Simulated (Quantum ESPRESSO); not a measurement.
## CaF2 (Fluorite): zone-centre phonons

Which modes does CaF2 (Fluorite) have at the zone centre?

Main program and level: Quantum ESPRESSO 7.5; DFT LDA, scalar-relativistic, plane waves, PseudoDojo norm-conserving pseudopotentials.

The experiments to compare with:

“Microwave characterisation of CaF2 at cryogenic temperatures using a dielectric resonator technique” (2012, arxiv:1209.0110) reports for CaF2, fluorite, by TE011 dielectric resonator (Bridgman-grown crystal machined into a cylinder, 15 K): static dielectric constant (real relative permittivity at 29.25 GHz, 15 K) 6.483 ± 0.026 [Microwave value at 29.25 GHz; abstract gives 6.484 at 15 K; uncertainty dominated by …].

This is a report of a sequence of runs, with most program output left out.

## (1) Set-up

Symmetry: Fm-3m, No. 225, cubic system. Conventional cell: a = 5.462 Å, b = 5.462 Å, c = 5.462 Å, α = 90.00°, β = 90.00°, γ = 90.00°. Ca has 8 F at 2.37 Å nearest. Nearest to F lie 4 Ca at 2.37 Å. Farther neighbours and most contacts between anions are not listed.

## (2) A probe with smearing

A cheap run with smearing and empty bands tells whether the crystal has a gap, which decides between fixed occupations and smearing later on.

The input, probe.in:

```
 &control
    calculation='scf',
    prefix='x',
    outdir='./tmp',
    pseudo_dir='./pseudo',
    tprnfor=.true.,
    tstress=.true.,
    verbosity='high',
 /
 &system
    ibrav=0,
    nat=3,
    ntyp=2,
    ecutwfc=84.0,
    occupations='smearing',
    smearing='gaussian',
    degauss=0.01,
 /
 &electrons
    conv_thr=1.0d-07,
    mixing_beta=0.7,
    electron_maxstep=100,
 /
ATOMIC_SPECIES
 Ca     40.0780  Ca.upf
 F      18.9984  F.upf
CELL_PARAMETERS angstrom
     0.000000000    2.731000000    2.731000000
     2.731000000    0.000000000    2.731000000
     2.731000000    2.731000000    0.000000000
ATOMIC_POSITIONS crystal
 Ca     0.000000000   0.000000000   0.000000000
 F      0.250000000   0.250000000   0.250000000
 F      0.750000000   0.750000000   0.750000000
K_POINTS automatic
 6 6 6 0 0 0
```

The run is started by

```bash
> OMP_NUM_THREADS=1 mpirun -n 4 pw.x -nk 4 -in probe.in > probe.out
```

It took 3.1 s on 4 MPI ranks of Intel Xeon 6975P-C (Granite Rapids), shared host.

This step gave:

| Item | Value |
| --- | --- |
| volume per atom | 13.58 Å³ |
| pressure | -6.752 GPa |
| gap on the k-mesh | 6.947 eV |

A gap of 6.9 eV opens on this mesh, so the crystal is taken as an insulator; the start stands at -6.8 GPa.

## (3) Relaxation

The relaxation runs at a cutoff a fifth above that of the response, since stress converges more slowly with the basis than frequencies do. Forces and stress are brought to rest with tight thresholds.

The input, relax.in:

```
 &control
    calculation='vc-relax',
    prefix='x',
    outdir='./tmp',
    pseudo_dir='./pseudo',
    tprnfor=.true.,
    tstress=.true.,
    forc_conv_thr=2.0d-05,
    etot_conv_thr=1.0d-07,
    nstep=40,
 /
 &system
    ibrav=0,
    nat=3,
    ntyp=2,
    ecutwfc=101,
    occupations='fixed',
    nbnd=14,
 /
 &electrons
    conv_thr=1.0d-11,
    mixing_beta=0.7,
    electron_maxstep=100,
 /
 &ions
 /
 &cell
    press_conv_thr=0.2,
 /
ATOMIC_SPECIES
 Ca     40.0780  Ca.upf
 F      18.9984  F.upf
CELL_PARAMETERS angstrom
     0.000000000    2.731000000    2.731000000
     2.731000000    0.000000000    2.731000000
     2.731000000    2.731000000    0.000000000
ATOMIC_POSITIONS crystal
 Ca     0.000000000   0.000000000   0.000000000
 F      0.250000000   0.250000000   0.250000000
 F      0.750000000   0.750000000   0.750000000
K_POINTS automatic
 6 6 6 0 0 0
```

The run is started by

```bash
> OMP_NUM_THREADS=1 mpirun -n 4 pw.x -nk 4 -in relax.in > relax.out
```

Run time: 17 s. Hardware: 4 MPI ranks.

Relaxation path:

```
step  energy less that of the first step (eV)  largest force (eV/Å)  pressure (GPa)  volume (Å³)
   1                                   0.0000                0.0000           -6.70        40.74
   2                                  -0.0467                0.0000           -4.09        39.36
   3                                  -0.0689                0.0000            0.72        37.39
   4                                  -0.0695                0.0000           -0.06        37.67
   5                                  -0.0695                0.0000            0.00        37.65
   6                                  -0.0695                0.0000            0.00        37.65
   7                                  -0.0693                0.0000           -0.01        37.65
```

```
conventional cell, symmetrised  before  after  change
                         a (Å)   5.462  5.320  -2.6 %
                         b (Å)   5.462  5.320  -2.6 %
                         c (Å)   5.462  5.320  -2.6 %
              volume (Å³/atom)   13.58  12.55  -7.6 %
```

Final coordinates:

```
Ca F
1.0
     0.00000    2.66021    2.66021
     2.66021    0.00000    2.66021
     2.66021    2.66021    0.00000
Ca F
1 2
Direct
  0.00000 0.00000 0.00000
  0.25000 0.25000 0.25000
  0.75000 0.75000 0.75000
```

The last row of the table of steps is pw.x's closing run on a basis chosen anew for the final cell, so its energy can jump.

Read from the output:

```
volume per atom   : 12.55 Å³
pressure          : -0.008 GPa
gap on the k-mesh : 7.427 eV
```

The volume changes by -7.6 % from the cell with which this run began.

## (4) Self-consistent run for the response

The response is built on this ground state, so it is converged far tighter than an energy would need. With a gap, occupations are fixed, which also allows the response to an electric field.

The input, scf.in:

```
 &control
    calculation='scf',
    prefix='x',
    outdir='./tmp',
    pseudo_dir='./pseudo',
    tprnfor=.true.,
    tstress=.true.,
 /
 &system
    ibrav=0,
    nat=3,
    ntyp=2,
    ecutwfc=84.0,
    occupations='fixed',
    nbnd=14,
 /
 &electrons
    conv_thr=1.0d-12,
    mixing_beta=0.7,
    electron_maxstep=100,
 /
ATOMIC_SPECIES
 Ca     40.0780  Ca.upf
 F      18.9984  F.upf
CELL_PARAMETERS angstrom
     0.000000000    2.660210958    2.660210958
     2.660210958    0.000000000    2.660210958
     2.660210958    2.660210958    0.000000000
ATOMIC_POSITIONS crystal
 Ca     0.000000000   0.000000000   0.000000000
 F      0.250000000   0.250000000   0.250000000
 F      0.750000000   0.750000000   0.750000000
K_POINTS automatic
 6 6 6 0 0 0
```

The run is started by

```bash
> OMP_NUM_THREADS=1 mpirun -n 4 pw.x -nk 4 -in scf.in > scf.out
```

Wall time 4.1 s (4 MPI ranks).

Numbers from this step:

- pressure: -0.01100 GPa

The cell stands at -0.011 GPa, close enough for phonons.

## (5) Zone-centre response

At q = 0 one unit cell holds all displacements; symmetry groups them into irreducible representations that are solved one by one. The response to a field gives ε∞ and the Born charges, which polar modes need.

The input, ph.in:

```
phonons
 &inputph
    prefix='x',
    outdir='./tmp',
    fildyn='g.dyn',
    tr2_ph=1.0d-18,
    epsil=.true.,
 /
0.000000000000 0.000000000000 0.000000000000
```

The run is started by

```bash
> OMP_NUM_THREADS=1 mpirun -n 4 ph.x -nk 4 -in ph.in > ph.out
```

Elapsed: 69 s, on 4 MPI ranks; 4.6 min of CPU time.

This step gave:

```yaml
miss_of_the_charge_sum_rule: 8.70e-4 e
largest_acoustic_frequency_at_the_zone_centre_before_the_sum_rule: -2.61 cm⁻¹
highest_optical_zone_centre_mode_no_lo_to_term: 339.6 cm⁻¹
lowest_optical_zone_centre_mode: 278.8 cm⁻¹
mean_high_frequency_dielectric_constant: 2.364
largest_born_charge_in_size_third_of_the_trace: 2.382 e
```

Born charge (rows field, columns displacement), before the sum rule (e), principal values of the symmetric part by kind of site:

```
atom  atoms with these values    low  middle   high   mean
 Ca1                        1   2.38    2.38   2.38   2.38
  F2                        2  -1.19   -1.19  -1.19  -1.19
```

In full for Ca1:

```
2.38 0.00 0.00
0.00 2.38 0.00
0.00 0.00 2.38
```

High-frequency dielectric tensor:

```
2.36 0.00 0.00
0.00 2.36 0.00
0.00 0.00 2.36
```

The acoustic modes at Γ come out as far as 2.6 cm⁻¹ from zero, where they should vanish, a small numerical error; the Born charges miss their sum rule by 8.7e-4 e, which is good.

## (6) Modes with the sum rule

A rigid shift of the crystal must cost nothing, but grids and finite bases break this; the acoustic sum rule is imposed before the matrix is diagonalised again. With Born charges the intensities follow, and the static dielectric tensor.

The input, dynmat.in:

```
 &input
    fildyn='g.dyn',
    asr='simple',
    fileig='dynmat.eig',
    lperm=.true.,
 /
```

The run is started by

```bash
> dynmat.x -in dynmat.in > dynmat.out
```

Elapsed: 0.71 s, on 1 thread.

Read from the output:

```
mean static dielectric constant : 7.253
```

Unit eigenvectors of the mass-weighted matrix after the sum rule; no LO-TO term. Modes at Γ, with each element's share of the kinetic energy:

```
mode  frequency (cm⁻¹)  symmetry  Ca %  F %
   1               0.0  acoustic    51   49
   2               0.0  acoustic    51   49
   3               0.0  acoustic    51   49
   4             278.8       T1u    49   51
   5             278.8       T1u    49   51
   6             278.8       T1u    49   51
   7             339.6       T2g     0  100
   8             339.6       T2g     0  100
   9             339.6       T2g     0  100
```

Displacements in mode 5 (278.8 cm⁻¹), the largest set to 1:
```
Ca1  0.11  0.95  0.19
F2  -0.12 -1.00 -0.20
F3  -0.12 -1.00 -0.20
```

Displacements in mode 8 (339.6 cm⁻¹), the largest set to 1:
```
Ca1  0.00  0.00  0.00
F2  -0.02  1.00  0.14
F3   0.02 -1.00 -0.14
```

Degenerate modes summed, no LO-TO term. Lines of the infrared spectrum (strongest = 100):

```
position (cm⁻¹)  lines merged  label  IR intensity, relative
            279             3    T1u                     100
            340             3    T2g                     0.0
```

Static dielectric tensor (ions relaxed, fixed cell):

```
7.25 0.00 0.00
0.00 7.25 0.00
0.00 0.00 7.25
```

The rule moves no optical mode by more than 0.1 cm⁻¹.

## (7) The LO-TO splitting (1 0 0)

A longitudinal polar mode sets up a macroscopic field that stiffens it; the term hangs on the direction from which q goes to zero.

The input, dynmat.in:

```
 &input
    fildyn='g.dyn',
    asr='simple',
    fileig='dynmat.eig',
    q(1)=1.0,
    q(2)=0.0,
    q(3)=0.0,
 /
```

The run is started by

```bash
> dynmat.x -in dynmat.in > dynmat.out
```

Run time: 0.66 s. Hardware: 1 thread.

Numbers from this step:

```yaml
highest_mode_moved_by_the_lo_to_term: 488.4 cm⁻¹
```

Zone-centre frequencies as printed; negative means imaginary. Modes:

```
mode  frequency (cm⁻¹)
   1                 0
   2                 0
   3                 0
   4             278.8
   5             278.8
   6             339.6
   7             339.6
   8             339.6
   9             488.4
```

The field moves one mode, from 279 to 488 cm⁻¹; the others stay.

## (8) Outcome

```yaml
space_group_after_relaxation: Fm-3m
volume_per_atom: 12.6 Å³
gap_on_the_k_mesh: 7.43 eV
highest_optical_zone_centre_mode_no_lo_to_term: 339.6 cm⁻¹
lowest_optical_zone_centre_mode: 278.8 cm⁻¹
highest_mode_moved_by_the_lo_to_term: 488.4 cm⁻¹
mean_high_frequency_dielectric_constant: 2.36
largest_born_charge_in_size_third_of_the_trace: 2.38 e
mean_static_dielectric_constant: 7.25
imaginary_optical_modes_at_the_zone_centre_no_q_mesh_in_this_session: none
```

At the LDA level the optical modes of CaF2 (Fluorite) at the zone centre (no LO-TO term) run from 279 to 340 cm⁻¹. Along the directions run, the highest mode that the macroscopic field moves lies at 488 cm⁻¹. Lattice motion raises the mean dielectric constant from 2.364 to 7.253. The Born charge of Ca is 2.382 e against a formal charge of +2, somewhat above it. Of the 6 optical modes, 3 are infrared active alone and 3 are Raman active alone; inversion symmetry keeps the two sets apart. Left out of this account: PBE with PseudoDojo NC, since it is gradient-corrected and no frozen-mode check or second program bears its response out; PBEsol with PseudoDojo NC, since it is gradient-corrected and no frozen-mode check or second program bears its response out. What is said of the levels holds for those shown. These are harmonic frequencies at zero temperature: anharmonic shifts and linewidths and thermal expansion are left out.

Calculation against experiment:

| quantity | measured | LDA PseudoDojo norm-conserving, Quantum ESPRESSO |
| --- | --- | --- |
| static dielectric constant (mean of the tensor) | 6.483 | 7.25 (+11.9 %) |

Measured values from arxiv:1209.0110 (2012).

How well it matches: The static dielectric constant is off by +11.9 %: fair agreement. The grades are ours: good and fair within 10 and 25 % for the static dielectric constant. Zero-point motion and thermal expansion (measured at up to 15 K) are not in the computed static dielectric constant.

[Host names and launcher messages were left out of these logs when they were recorded.]

[Logs are printed without paths, hosts, clocks, repeated set-up lines and the standing remarks that a program may print on its own settings, such as how far it seeks lower states.]

[Hosts, paths, dates, database ids (printed as entryN), source tags and the programs' standing remarks are cut or masked in the printed files.]
